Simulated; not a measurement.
## H_F in K2TiF6 (P-3m1), charge −1

Wanted: the geometry of H_F at charge −1 in K2TiF6 (P-3m1), and the states that it brings. We take a cell of 54 host atoms with 1 F taken out and 1 H put in.

Main program and level: unnamed code; plane-wave PAW DFT, r2SCAN; relaxation and single points of a defect supercell at fixed charge in a uniform background.

In doubt: warnings of the run leave room for a lower electronic state, so energies may not be the lowest and differences between runs may mislead.

## (1) The starting structure

The cell holds 54 atoms: 12 K, 6 Ti, 35 F and 1 H. Its edges and angles: a = 9.876 Å, b = 9.876 Å, c = 9.207 Å, α = 90.0°, β = 90.0°, γ = 120.0°. It derives from K2TiF6 (space group P-3m1). Nearest the centre at fractional (0.667, 0.491, 0.387): H15 at 0.00 Å, Ti36 at 1.87 Å, F50 at 2.60 Å, F48 at 2.60 Å, F17 at 2.70 Å, F12 at 2.70 Å, K6 at 2.79 Å, K1 at 2.87 Å. The cell carries charge −1.

Structure file:

```xyz
54
Lattice="8.5531 4.9381 0.0000 -8.5531 4.9381 0.0000 0.0000 0.0000 9.2071" Properties=species:S:1:pos:R:3 pbc="T T T"
K    -5.7020    3.2921    3.2239
K     0.0000    3.2921    3.2239
K     5.7020    3.2921    3.2239
K    -2.8510    1.6460    1.3797
K     2.8510    1.6460    1.3797
K     0.0000    6.5842    1.3797
Ti    0.0000    0.0000    0.0000
Ti   -2.8510    4.9381    0.0000
Ti    2.8510    4.9381    0.0000
F     1.3483    0.7784    3.5605
F    -1.5027    5.7166    3.5605
F     4.1993    5.7166    3.5605
F    -1.3483    0.7784    3.5605
F    -4.1993    5.7166    3.5605
H     1.5027    5.7166    3.5605
F    -2.8510    3.3812    3.5605
F     2.8510    3.3812    3.5605
F     0.0000    8.3193    3.5605
F     0.0000    1.5569    1.0431
F    -2.8510    6.4950    1.0431
F     2.8510    6.4950    1.0431
F    -4.1993    4.1597    1.0431
F     1.5027    4.1597    1.0431
F     7.2048    4.1597    1.0431
F    -7.2048    4.1597    1.0431
F    -1.5027    4.1597    1.0431
F     4.1993    4.1597    1.0431
K    -5.7020    3.2921    7.8275
K     0.0000    3.2921    7.8275
K     5.7020    3.2921    7.8275
K    -2.8510    1.6460    5.9832
K     2.8510    1.6460    5.9832
K     0.0000    6.5842    5.9832
Ti    0.0000    0.0000    4.6036
Ti   -2.8510    4.9381    4.6036
Ti    2.8510    4.9381    4.6036
F     1.3483    0.7784    8.1640
F    -1.5027    5.7166    8.1640
F     4.1993    5.7166    8.1640
F    -1.3483    0.7784    8.1640
F    -4.1993    5.7166    8.1640
F     1.5027    5.7166    8.1640
F    -2.8510    3.3812    8.1640
F     2.8510    3.3812    8.1640
F     0.0000    8.3193    8.1640
F     0.0000    1.5569    5.6467
F    -2.8510    6.4950    5.6467
F     2.8510    6.4950    5.6467
F    -4.1993    4.1597    5.6467
F     1.5027    4.1597    5.6467
F     7.2048    4.1597    5.6467
F    -7.2048    4.1597    5.6467
F    -1.5027    4.1597    5.6467
F     4.1993    4.1597    5.6467
```

Known beforehand: the electronic dielectric constant, (2.35, 2.35, 2.30), and the static one, (9.48, 9.48, 10.72), from a response run on this crystal (DFPT, PBEsol) at that run's own cell.

The cell's shortest repeat is 9.2 Å.

The total moment is held at 1 μB.

## (2) Relaxing the atoms, r2SCAN

Random displacements of about 0.05 Å break the site symmetry at the start, so that the relaxation can reach a distorted minimum if there is one. Forces are taken at the zone centre alone. The cell holds 1 electron more than the neutral one, with a uniform background that keeps it neutral on the whole. The electron count is odd, so at least one spin is unpaired; this run locks the moment at 1 μB.

Input file qm1_M1.relax_smeared/input.yaml:

```yaml
crystal:
  lattice:
    - [8.55307385, 4.93811949, 0.0]
    - [-8.55307385, 4.93811949, 0.0]
    - [0.0, 0.0, 4.60356308]
  atoms:
    - { symbol: K, position: [0.0, 0.66666667, 0.70030452] }
    - { symbol: K, position: [0.33333333, 0.33333333, 0.70030452] }
    - { symbol: K, position: [0.66666667, 0.0, 0.70030452] }
    - { symbol: K, position: [0.0, 0.33333333, 0.29969548] }
    - { symbol: K, position: [0.33333333, 0.0, 0.29969548] }
    - { symbol: K, position: [0.66666667, 0.66666667, 0.29969548] }
    - { symbol: Ti, position: [0.0, 0.0, 0.0] }
    - { symbol: Ti, position: [0.33333333, 0.66666667, 0.0] }
    - { symbol: Ti, position: [0.66666667, 0.33333333, 0.0] }
    - { symbol: F, position: [0.15764019, 0.0, 0.77341388] }
    - { symbol: F, position: [0.49097353, 0.66666667, 0.77341388] }
    - { symbol: F, position: [0.82430686, 0.33333333, 0.77341388] }
    - { symbol: F, position: [0.0, 0.15764019, 0.77341388] }
    - { symbol: F, position: [0.33333333, 0.82430686, 0.77341388] }
    - { symbol: F, position: [0.66666667, 0.49097353, 0.77341388] }
    - { symbol: F, position: [0.17569314, 0.50902647, 0.77341388] }
    - { symbol: F, position: [0.50902647, 0.17569314, 0.77341388] }
    - { symbol: F, position: [0.84235981, 0.84235981, 0.77341388] }
    - { symbol: F, position: [0.15764019, 0.15764019, 0.22658612] }
    - { symbol: F, position: [0.49097353, 0.82430686, 0.22658612] }
    - { symbol: F, position: [0.82430686, 0.49097353, 0.22658612] }
    - { symbol: F, position: [0.17569314, 0.66666667, 0.22658612] }
    - { symbol: F, position: [0.50902647, 0.33333333, 0.22658612] }
    - { symbol: F, position: [0.84235981, 0.0, 0.22658612] }
    - { symbol: F, position: [0.0, 0.84235981, 0.22658612] }
    - { symbol: F, position: [0.33333333, 0.50902647, 0.22658612] }
    - { symbol: F, position: [0.66666667, 0.17569314, 0.22658612] }
  supercell: [1, 1, 2]
  defects: [{ substitution: { at: 14, symbol: H } }]
total_charge: -1
basis:
  ecutwfc: 500
  xc_grid: 2
hamiltonian:
  xc: r2scan
  pseudopotentials: { kind: paw, paw: { folder: soft_1 } }
kpoints:
  mp_grid: { grid: [1, 1, 1] }
magnetization:
  spin_polarized: true
  initial_magnetization: 1
  spin_locking: { lock_magnetization: hard }
scf:
  occupations: { method: fermi_dirac, width: 0.01 }
  max_iter: 60
output:
  forces: true
  charged_corrections: { epsilon: [2.35, 2.35, 2.3], static_epsilon: [9.48, 9.48, 10.72] }
relax:
  f_tol: 0.01
  max_steps: 80
  random_displacement: { amplitude: 0.05, seed: 6685 }
checkpoint:
  write: "../qm1_M1.relax_smeared.run"
  compress: false
  write_wavefunctions: true
  write_every: 100000
```

The run is started by

```
$ dft run input.yaml --threads 4 --pin off --max-ram 7536MiB --backend cpu --events-out ev --progress --plain --runs-dir out
```

Numbers of over 12 decimals in the logs are rounded to 6 here.

The log of the run:

```text
[... repeated set-up lines and file paths are left out, and long positions are rounded to six places ...]
Warning: This run holds its total moment fixed (magnetization.spin_locking.lock_magnetization: hard) and mixes its density by anderson or broyden (scf.mixing.algorithm, typed or taken by auto). [...]
Engine: dft, aarch64-unknown-linux-gnu
Pseudopotentials: kind: paw
Pseudopotential: K, paw, valence charge 9, recommended cutoff 500 eV (meta_gga), soft_1/K.paw
Pseudopotential: Ti, paw, valence charge 12, recommended cutoff 500 eV (meta_gga), soft_1/Ti.paw
Pseudopotential: F, paw, valence charge 7, recommended cutoff 500 eV (meta_gga), soft_1/F.paw
Pseudopotential: H, paw, valence charge 1, recommended cutoff 500 eV (meta_gga), soft_1/H.paw
Functional definition: r2SCAN
  parameter k0 = 0.174
  parameter k1 = 0.065
  parameter a1 = 4.9479
  exchange = r2scan_x(k0 = k0, k1 = k1, a1 = a1)
  correlation = r2scan_c
Crystal: 54 atoms, lattice volume = 777.746 Å³
Basis set: ecut = 500 eV, 19761 PW (Γ), exchange–correlation on 150×150×144 points (8 copies of the dense FFT grid, shifted against one another)
Bands: 268, of which v1, the nominal top of the filled ones, is band 214 counted from 1 (213 counted from 0)
Symmetry: 1 space group operations
k-points: 1
Non-local potential: K, projectors of the file, l = 0: 3, l = 1: 2, l = 2: 2
Non-local potential: Ti, projectors of the file, l = 0: 3, l = 1: 2, l = 2: 3, l = 3: 1
Non-local potential: F, projectors of the file, l = 0: 2, l = 1: 2, l = 2: 1
Non-local potential: H, projectors of the file, l = 0: 2, l = 1: 1
PAW form: soft (Blöchl's): semilocal exchange-correlation on the pseudo side does not see the compensation charge
PAW frozen core: K, regenerated for the run's functional (the file was generated under x = pbe(κ = 0.804, μ = 0.219515), c = pbe(β = 0.066725))
PAW frozen core: Ti, regenerated for the run's functional (the file was generated under x = pbe(κ = 0.804, μ = 0.219515), c = pbe(β = 0.066725))
PAW frozen core: F, regenerated for the run's functional (the file was generated under x = pbe(κ = 0.804, μ = 0.219515), c = pbe(β = 0.066725))
PAW one-centre angular grid: K, 302 points (default); XC on 160 Gauss nodes
PAW one-centre angular grid: Ti, 590 points (default); XC on 160 Gauss nodes
PAW one-centre angular grid: F, 302 points (default); XC on 160 Gauss nodes
PAW one-centre angular grid: H, 302 points (default); XC on 160 Gauss nodes
Initial density: superposition of atomic densities (chi_scale 0.1, normalization cell, long waves kept (reshape's long-wave potential 0.31 eV rms))
Starting moments: Σ|m| = 1 μB on 54 of 54 sites
Initial wavefunctions: pseudopotential atomic-orbital guess
Functional: x = r2scan, c = r2scan; τ floored in thin density (d = 2e-4 eV/Å³)
SCF iter   1: F=—  HF=-61986.807844 eV  |F-HF|=—  |Δ(HF+E_count)|=         —  Δρ=6.07e-2 (↑6.07e-2 ↓5.70e-2)  dr2=1.10e2  dr2_τ=5.38e-1  dr2_m=3.89e-1  M=1.000 μB ∫|m|=1.080 μB  β_m=1.00  ethr=3.10e-3  ⟨swp⟩=5.0  Hψ=1904  notcnv=0  defer=56
preconditioner: auto → Kerker (q_TF=auto, 2.469 Å⁻¹)  [metal: Δε(μ)=0.022 eV  Ē_g=11.463 eV  σ=0.010 eV  W_gap=0.49  n_scr=198 (ndim 8)  ℏωp=22.5 eV  f_vac=0.000  D(μ)=37.78/eV (n_scr^D=332)]
spin=Collinear: Kerker preconditioning applied to the charge; magnetization (m = ρ↑ − ρ↓) channel mixes plain (no charge-response kernel on spin).
SCF iter   2: F=—  HF=-61964.677471 eV  |F-HF|=—  |Δ(HF+E_count)|=    2.21e1  Δρ=3.11e-2 (↑3.11e-2 ↓2.98e-2)  dr2=4.52e1  dr2_τ=3.28e-1  dr2_m=5.63e-2  M=1.000 μB ∫|m|=1.137 μB  β_m=1.00  ethr=3.10e-3  ⟨swp⟩=3.0  Hψ=1054  notcnv=0  defer=95  κ⁻¹=1.0e0(r=1)
SCF iter   3: F=—  HF=-61963.268452 eV  |F-HF|=—  |Δ(HF+E_count)|=    1.41e0  Δρ=1.46e-2 (↑1.40e-2 ↓1.46e-2)  dr2=1.33e1  dr2_τ=4.14e-2  dr2_m=2.74e-2  M=1.000 μB ∫|m|=1.126 μB  β_m=1.00  ethr=3.10e-3  ⟨swp⟩=3.0  Hψ=1062  notcnv=0  defer=91  κ⁻¹=4.2e-2(r=2)
SCF iter   4: F=—  HF=-61968.691182 eV  |F-HF|=—  |Δ(HF+E_count)|=    5.42e0  Δρ=1.03e-2 (↑1.03e-2 ↓8.54e-3)  dr2=4.12e0  dr2_τ=3.22e-2  dr2_m=7.91e-2  M=1.000 μB ∫|m|=1.119 μB  β_m=1.00  ethr=3.10e-3  ⟨swp⟩=2.0  Hψ=978  notcnv=0  defer=92  κ⁻¹=2.6e-2(r=3)
SCF iter   5: F=—  HF=-61969.791868 eV  |F-HF|=—  |Δ(HF+E_count)|=    1.10e0  Δρ=9.89e-3 (↑9.89e-3 ↓5.76e-3)  dr2=2.55e0  dr2_τ=1.91e-2  dr2_m=5.97e-2  M=1.000 μB ∫|m|=1.232 μB  β_m=1.00  ethr=9.65e-4  ⟨swp⟩=3.0  Hψ=1081  notcnv=0  defer=80  κ⁻¹=3.1e-3(r=4)
SCF iter   6: F=—  HF=-61969.964962 eV  |F-HF|=—  |Δ(HF+E_count)|=   1.73e-1  Δρ=4.64e-3 (↑3.81e-3 ↓4.64e-3)  dr2=9.12e-1  dr2_τ=6.26e-3  dr2_m=1.67e-2  M=1.000 μB ∫|m|=1.147 μB  β_m=1.00  ethr=5.97e-4  ⟨swp⟩=3.5  Hψ=1083  notcnv=0  defer=76  κ⁻¹=2.3e-3(r=5)
SCF iter   7: F=—  HF=-61970.214090 eV  |F-HF|=—  |Δ(HF+E_count)|=         —  Δρ=3.59e-3 (↑3.59e-3 ↓2.68e-3)  dr2=2.30e-1  dr2_τ=4.35e-3  dr2_m=2.24e-2  M=1.000 μB ∫|m|=1.120 μB  β_m=1.00  ethr=2.14e-4  ⟨swp⟩=4.0  Hψ=1007  notcnv=0  defer=76  κ⁻¹=2.3e-3(r=5)
SCF iter   8: F=—  HF=-61970.231808 eV  |F-HF|=—  |Δ(HF+E_count)|=   1.77e-2  Δρ=3.13e-3 (↑3.13e-3 ↓1.92e-3)  dr2=1.92e-1  dr2_τ=2.45e-3  dr2_m=8.97e-3  M=1.000 μB ∫|m|=1.112 μB  β_m=1.00  ethr=5.39e-5  ⟨swp⟩=3.0  Hψ=1070  notcnv=0  defer=81  κ⁻¹=8.5e-4(r=6)
SCF iter   9: F=—  HF=-61970.240214 eV  |F-HF|=—  |Δ(HF+E_count)|=   8.41e-3  Δρ=1.90e-3 (↑1.90e-3 ↓1.65e-3)  dr2=1.08e-1  dr2_τ=1.12e-3  dr2_m=1.44e-3  M=1.000 μB ∫|m|=1.113 μB  β_m=1.00  ethr=4.51e-5  ⟨swp⟩=3.0  Hψ=993  notcnv=0  defer=81  κ⁻¹=4.7e-4(r=7)
SCF iter  10: F=—  HF=-61970.252389 eV  |F-HF|=—  |Δ(HF+E_count)|=   1.22e-2  Δρ=1.96e-3 (↑1.96e-3 ↓8.98e-4)  dr2=4.86e-2  dr2_τ=9.81e-4  dr2_m=6.70e-3  M=1.000 μB ∫|m|=1.118 μB  β_m=1.00  ethr=2.53e-5  ⟨swp⟩=3.0  Hψ=998  notcnv=0  defer=81  κ⁻¹=5.2e-5(r=8)
SCF iter  11: F=—  HF=-61970.260373 eV  |F-HF|=—  |Δ(HF+E_count)|=   7.98e-3  Δρ=1.19e-3 (↑1.19e-3 ↓6.71e-4)  dr2=2.49e-2  dr2_τ=3.82e-4  dr2_m=1.89e-3  M=1.000 μB ∫|m|=1.117 μB  β_m=1.00  ethr=1.14e-5  ⟨swp⟩=3.0  Hψ=1006  notcnv=0  defer=81  κ⁻¹=8.0e-5(r=8)
SCF iter  12: F=—  HF=-61970.265622 eV  |F-HF|=—  |Δ(HF+E_count)|=   5.25e-3  Δρ=4.94e-4 (↑4.94e-4 ↓4.01e-4)  dr2=3.99e-3  dr2_τ=8.50e-5  dr2_m=3.03e-4  M=1.000 μB ∫|m|=1.117 μB  β_m=1.00  ethr=5.83e-6  ⟨swp⟩=3.0  Hψ=1036  notcnv=0  defer=81  κ⁻¹=2.1e-4(r=8)
SCF iter  13: F=—  HF=-61970.268848 eV  |F-HF|=—  |Δ(HF+E_count)|=   3.23e-3  Δρ=4.27e-4 (↑4.27e-4 ↓2.66e-4)  dr2=2.29e-3  dr2_τ=4.48e-5  dr2_m=1.67e-4  M=1.000 μB ∫|m|=1.117 μB  β_m=1.00  ethr=9.35e-7  ⟨swp⟩=2.0  Hψ=1031  notcnv=0  defer=82  κ⁻¹=1.4e-4(r=8)
[...]
SCF iter  18: F=—  HF=-61971.141774 eV  |F-HF|=—  |Δ(HF+E_count)|=   1.69e-9  Δρ=3.25e-6 (↑3.25e-6 ↓1.47e-7)  dr2=1.70e-7  dr2_τ=1.97e-9  dr2_m=1.78e-8  M=1.000 μB ∫|m|=1.113 μB  β_m=1.00  ethr=1.00e-12  ⟨swp⟩=2.0  Hψ=965  notcnv=0  defer=79  κ⁻¹=1.3e-4(r=8)
SCF iter  19: F=—  HF=-61971.141774 eV  |F-HF|=—  |Δ(HF+E_count)|=   1.40e-9  Δρ=8.23e-7 (↑8.23e-7 ↓1.10e-7)  dr2=1.13e-8  dr2_τ=1.26e-10  dr2_m=1.06e-9  M=1.000 μB ∫|m|=1.113 μB  β_m=1.00  ethr=1.00e-12  ⟨swp⟩=1.0  Hψ=1113  notcnv=0  κ⁻¹=2.8e-4(r=8)
SCF iter  20: F=—  HF=-61971.141774 eV  |F-HF|=—  |Δ(HF+E_count)|=  4.07e-10  Δρ=1.35e-7 (↑1.35e-7 ↓5.66e-8)  dr2=2.04e-10  dr2_τ=4.02e-12  dr2_m=2.49e-11  M=1.000 μB ∫|m|=1.113 μB  β_m=1.00  ethr=1.00e-12  ⟨swp⟩=2.0  Hψ=919  notcnv=0  κ⁻¹=8.7e-4(r=8)
SCF iter  21: F=—  HF=-61971.141774 eV  |F-HF|=—  |Δ(HF+E_count)|=  9.75e-10  Δρ=1.83e-6 (↑1.83e-6 ↓8.16e-8)  dr2=5.24e-8  dr2_τ=6.33e-10  dr2_m=5.76e-9  M=1.000 μB ∫|m|=1.113 μB  β_m=1.00  ethr=1.00e-12  ⟨swp⟩=1.0  Hψ=1080  notcnv=0  κ⁻¹=1.6e-3(r=8)
SCF iter  22: F=—  HF=-61971.141774 eV  |F-HF|=—  |Δ(HF+E_count)|=  4.80e-10  Δρ=1.00e-6 (↑1.00e-6 ↓6.54e-8)  dr2=1.59e-8  dr2_τ=1.88e-10  dr2_m=1.69e-9  M=1.000 μB ∫|m|=1.113 μB  β_m=1.00  ethr=1.00e-12  ⟨swp⟩=1.5  Hψ=545  notcnv=0  κ⁻¹=4.9e-4(r=8)
SCF iter  23: F=—  HF=-61971.141774 eV  |F-HF|=—  |Δ(HF+E_count)|=  2.91e-11  Δρ=8.79e-7 (↑8.79e-7 ↓6.31e-8)  dr2=1.23e-8  dr2_τ=1.45e-10  dr2_m=1.30e-9  M=1.000 μB ∫|m|=1.113 μB  β_m=1.00  ethr=1.00e-12  ⟨swp⟩=1.5  Hψ=545  notcnv=0  κ⁻¹=7.2e-5(r=8)
SCF iter  24: F=-61971.141774 eV  HF=-61971.141774 eV  |F-HF|=3.08e-9  |Δ(HF+E_count)|=  1.16e-10  Δρ=4.96e-7 (↑4.96e-7 ↓3.25e-8)  dr2=3.74e-9  dr2_τ=4.62e-11  dr2_m=4.32e-10  M=1.000 μB ∫|m|=1.113 μB  ethr=1.00e-12  ⟨swp⟩=1.5  Hψ=561  notcnv=0
SCF 7 converged in 24 iterations: F = -61971.141774 eV  dr2 = 3.74e-9
relax step   7: F+E_penalty+E_count = -61971.14177376 eV  Δ(F+E_penalty+E_count) = -1.589e-4 eV  max|allowed force component| = 3.632e-3 eV/Å  Δτ_max = 0.0046 Å  (24 SCF iters, accepted)
NSCF: frozen V_eff on 1 k-points
the band table was solved once a step of the walk had ended and its energy, with any forces and stress, was formed, with the checks that follow a solve (2048 applications of the Hamiltonian). They found nothing against the state; [...]
iter 1 solved again at ethr=1.00e-12 eV; its pass at ethr=3.10e-3 eV (dr2=3.86e-11 eV) is discarded
SCF iter   1: F=—  HF=-61971.141774 eV  |F-HF|=—  |Δ(HF+E_count)|=         —  Δρ=5.18e-8 (↑5.18e-8 ↓2.35e-8)  dr2=2.90e-11  dr2_τ=5.73e-13  dr2_m=5.59e-12  M=1.000 μB ∫|m|=1.113 μB  β_m=1.00  ethr=1.00e-12  ⟨swp⟩=2.0  Hψ=1882  notcnv=0
SCF iter   2: F=-61971.141774 eV  HF=-61971.141774 eV  |F-HF|=3.02e-9  |Δ(HF+E_count)|=  6.55e-11  Δρ=4.74e-7 (↑4.74e-7 ↓3.14e-8)  dr2=3.65e-9  dr2_τ=4.08e-11  dr2_m=3.73e-10  M=1.000 μB ∫|m|=1.113 μB  ethr=1.00e-12  ⟨swp⟩=1.0  Hψ=1080  notcnv=0
SCF 8 converged in 2 iterations: F = -61971.141774 eV  dr2 = 3.65e-9
NSCF: frozen V_eff on 1 k-points
the band table was solved once a step of the walk had ended and its energy, with any forces and stress, was formed, with the checks that follow a solve (1632 applications of the Hamiltonian). They found nothing against the state; [...]
SCF converged after 2 iterations
Stability not checked: this state was not tested for a lower state beside it, because the mixer in use, unlike msr1, does not test its closes by its own steps (another_mixer; see scf.mixing.algorithm and scf.lower_state_search)
Magnetization: 1.0000 μB (214.0000 up, 213.0000 down)
Absolute magnetization: 1.1128 μB (∫|ρ↑−ρ↓|, with the PAW one-centre terms)
Spin contamination: 0.0035 ħ² per cell (⟨S²⟩ above its minimum at these occupations)
Per-site moments (μB) at R_I (Å): [(7.624706168224521e-5, 1.135510), (7.630789066252812e-5, 1.135535), (8.177102036664984e-5, 1.144140), [... 51 left out ...]
Free energy (F): -61971.141774 eV
Harris-Foulkes:  -61971.141774 eV  (|F-HF|=3.02e-9)
Internal energy: -61971.134829 eV  (E = F + TS)
E sigma→0 (E₀):  -61971.138302 eV
Entropy (-TS):   -0.006944 eV (-0.129 meV/atom)
Fermi energy:    6.546222 (↑ 6.546222, ↓ 4.959803) eV
--- Per-component energies (eV) ---
  E_band       = -4356.621737
  E_kinetic    = 11722.246013
  E_local      = -36251.029907  (includes V_loc(G=0)·N_el)
  E_nonlocal   = 3517.030353
  E_hartree    = 13686.654117
  E_xc         = -4992.445013
  E_vxc        = -7185.708639  (∫ρ·V_xc dr)
  E_paw        = -23002.865448  (= ΣΔE_a)
  E_vpaw       = -4024.246298  (= ΣTr[D̂ρ^β])
  E_aug_tail   = 0.009728  (compensation charges beyond the density's cutoff)
  E_vtau       = 491.768611  (kinetic-family band-sum trace: ∫τ·v_τ [+ j·A + Jᵃ·Aᵃ] dr)
  E_ewald      = -26645.761002
  E_core_change = -4.973671  (= ΣΔE_core)
  E_smearing   = -0.006944  (= −TS)
  E_closure    = 0.000000  (closes the sum)
  E_deformation_potential = -13.247538  (in the stress; not in F)
  Σ components = -61971.141774   (vs F -61971.141774, Δ=0.00e0)
--- Forces (eV/Å), atoms counted from 1 ---
  atom   1  K     -0.00036123    -0.00106019     0.00060665
  atom   2  K      0.00070940     0.00052152     0.00093215
  [... 3 atoms left out ...]
  atom   6  K      0.00027348    -0.00026938    -0.00010703
  [... 5 atoms left out ...]
  atom  12  F     -0.00061512     0.00014523    -0.00100672
  [... 2 atoms left out ...]
  atom  15  H      0.00097851     0.00013365    -0.00296754
  [... 1 atom left out ...]
  atom  17  F     -0.00054998    -0.00019257    -0.00050222
  [... 5 atoms left out ...]
  atom  23  F      0.00112922     0.00063403    -0.00114611
  [... 12 atoms left out ...]
  atom  36  Ti    -0.00075567     0.00005395     0.00362932
  [... 11 atoms left out ...]
  atom  48  F     -0.00036272    -0.00007986     0.00085856
  [... 1 atom left out ...]
  atom  50  F      0.00015738     0.00092773     0.00025360
  [... 4 atoms left out ...]
  max |Σ_I F_I| component: 2.96e-3 eV/Å
--- Charged-cell corrections in eV (Makov–Payne, q = -1.000 e, ε = [9.480, 9.480, 10.720]) ---
  F (periodic)     = -61971.141774  (uncorrected; the corrections below are reported, never added to it)
  E_corr1          = +0.226522  (monopole, q²α_M/2ε̄L, of the cell on which ε is isotropic)
  F Makov-Payne    = -61970.915252  (F + E_corr1; no measured alignment; for a localised charge, not one spread in a band: unchecked)
  no potential alignment in this run, which stands beside a crystal: run the host's input off dft write-host-input, and read the two finished runs by dft place-levels (neither reads a slab, a wire or a sheet, whose cell leaves a vacuum)
--- Band table (eV) ---
  k-point 0 ↑: bands = ["-55.8927", "-55.8751", "-55.8749", "-55.8510", [... 260 left out ...] "13.4657", "13.4700", "13.4975", "13.7027"]
  k-point 0 ↓: bands = ["-55.7839", "-55.6417", "-55.6155", "-55.6152", [... 260 left out ...] "13.4702", "13.4728", "13.4992", "13.7064"]
--- Relaxed structure (7 steps of the walk, 6 accepted, 0 SCFs on fresh bases) ---
  F+E_penalty+E_count = -61971.14177376 eV   max|allowed force component| = 3.632e-3 eV/Å
  atoms:
    - { symbol: K, position: [0.004148, 0.668380, 0.350063] }
    - { symbol: K, position: [0.330453, 0.331502, 0.350040] }
    [... 3 atoms left out ...]
    - { symbol: K, position: [0.667316, 0.668978, 0.145920] }
    [... 5 atoms left out ...]
    - { symbol: F, position: [0.825539, 0.336788, 0.386354] }
    [... 2 atoms left out ...]
    - { symbol: H, position: [0.667156, 0.479274, 0.389660] }
    [... 1 atom left out ...]
    - { symbol: F, position: [0.509178, 0.178478, 0.386291] }
    [... 5 atoms left out ...]
    - { symbol: F, position: [0.508450, 0.335321, 0.113856] }
    [... 12 atoms left out ...]
    - { symbol: Ti, position: [0.667289, 0.332814, 0.501576] }
    [... 11 atoms left out ...]
    - { symbol: F, position: [0.823422, 0.495732, 0.610174] }
    [... 1 atom left out ...]
    - { symbol: F, position: [0.511026, 0.339343, 0.610203] }
    [... 4 atoms left out ...]
```

Wall time 15 min (4 threads of Arm Neoverse V1, shared host); peak memory 2.1 GiB; 59 min of CPU time.

[end of part 1 of 2]

[Logs are printed without paths, hosts, clocks, repeated set-up lines and the standing remarks that a program may print on its own settings, such as how far it seeks lower states.]

[Hosts, paths, dates, database ids (printed as entryN), source tags and the programs' standing remarks are cut or masked in the printed files.]

[A defect's name tells the site on which it was built; relaxed atoms can leave that site.]

[For some hosts the program warned that the k-mesh of the response run may be too coarse for force constants and the static dielectric constant; such warnings are not shown here.]
